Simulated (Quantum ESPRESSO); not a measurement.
Computed results, one entry a study.

CuS2 (Villamaninite): which magnetic order is lowest. The structure is cubic, space group Pa-3 (No. 205). Conventional cell: a = 5.789 Å, b = 5.789 Å, c = 5.789 Å, α = 90.00°, β = 90.00°, γ = 90.00°. Cu has 6 S at 2.45 Å nearest. S has 1 S at 2.03 Å and 3 Cu at 2.45 Å nearest. Farther neighbours and most contacts between anions are not listed. The calculation used LDA with U = 6 eV on Cu d (ortho-atomic projectors); plane waves with GBRV 1.5 LDA potentials, no spin-orbit coupling, projections on orthogonalised atomic orbitals (and 2 further levels or steps) in Quantum ESPRESSO 7.5, with GBRV 1.5 LDA, potential files Cu: cu_lda_v1.2.uspp.F.UPF, S: s_lda_v1.4.uspp.F.UPF, cutoff 544.23 eV, 4×4×4 k-mesh, 85 bands, fermi-dirac occupations, smearing width 0.05 eV, collinear spin, SCF threshold 2.40e-8, Hubbard form dudarev, Hubbard projectors ortho-atomic, starting moments 1 1 1 1 0 0 0 0 0 0 0 0 μB in one of its runs. The lowest state found is non-magnetic (from ferro ++++, antiferro ++-- and ferri +++-). The largest site moment is 0 μB. It took 5 runs, 6.8 min in all on 4 MPI ranks of AMD EPYC 9R14 (Zen 4), shared host (the runs of this entry). The lowest state carries no moment, and no start kept one. Only these 3 starts were compared; other wavevectors, canted and longer-period orders were not.

```xyz
12
Lattice="5.7891 0.0000 0.0000 0.0000 5.7891 0.0000 0.0000 0.0000 5.7891" Properties=species:S:1:pos:R:3 pbc="T T T"
Cu    0.0000    0.0000    0.0000
Cu    2.8946    0.0000    2.8946
Cu    2.8946    2.8946    0.0000
Cu    0.0000    2.8946    2.8946
S     2.3086    2.3086    2.3086
S     0.5860    3.4805    5.2031
S     5.2031    0.5860    3.4805
S     3.4805    5.2031    0.5860
S     3.4805    3.4805    3.4805
S     5.2031    2.3086    0.5860
S     0.5860    5.2031    2.3086
S     2.3086    0.5860    5.2031
```

[Logs and program files are shortened in this print: banners, set-up blocks, solver, clock and traceback lines can be left out without a mark of their own.]

[Logs are printed without paths, hosts, clocks, repeated set-up lines and the standing remarks that a program may print on its own settings, such as how far it seeks lower states.]

[Hosts, paths, dates, database ids (printed as entryN), source tags and the programs' standing remarks are cut or masked in the printed files.]

[Where a cell is said to come from a database of computed structures, the database is the Materials Project.]
